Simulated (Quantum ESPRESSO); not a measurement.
```xyz
5
Lattice="3.830 0.000 0.000 0.000 3.830 0.000 0.000 0.000 3.830" Properties=species:S:1:pos:R:3 pbc="T T T" subject="E(M) of CaVO3" method="PBE with U = 1.92 eV on V d (ortho-atomic projectors); plane waves with GBRV 1.5 PBE potentials, no spin-orbit coupling (and 1 further level or step)" program="Quantum ESPRESSO 7.5" settings_of_one_run="GBRV 1.5 PBE, cutoff 544.23 eV, 6×6×6 k-mesh, 31 bands, fermi-dirac occupations, smearing width 0.1 eV, collinear spin, SCF threshold 1.00e-8, Hubbard form dudarev, Hubbard projectors ortho-atomic, starting moments 0 2 0 0 0 μB" cost="9 runs, 6.1 min in all on 2 MPI ranks of AMD EPYC 7571, shared host (the runs of this entry)" notes="The run is spin-polarised, with a total moment of 0.99 μB a cell (absolute 1.28). The cell holds one seeded atom, so opposed orders, which may lie lower, cannot form in it. The smearing term is large for its width, so states at the Fermi level are partly filled: at this level the cell is a metal or has a gap of a few widths at most. Degenerate orbitals of a corrected shell are partly filled. Whether a state of lower symmetry lies under this one was not tested; under a U it often does." moment_of_the_free_run="0.99 μB a cell" energy_at_zero_total_moment="112 meV a cell over the lowest"
Ca    0.000    0.000    0.000
V     1.915    1.915    1.915
O     1.915    1.915    0.000
O     1.915    0.000    1.915
O     0.000    1.915    1.915
```

[Logs and program files are shortened in this print: banners, set-up blocks, solver, clock and traceback lines can be left out without a mark of their own.]

[Logs are printed without paths, hosts, clocks, repeated set-up lines and the standing remarks that a program may print on its own settings, such as how far it seeks lower states.]

[Hosts, paths, dates, database ids (printed as entryN), source tags and the programs' standing remarks are cut or masked in the printed files.]

[Where a cell is said to come from a database of computed structures, the database is the Materials Project.]
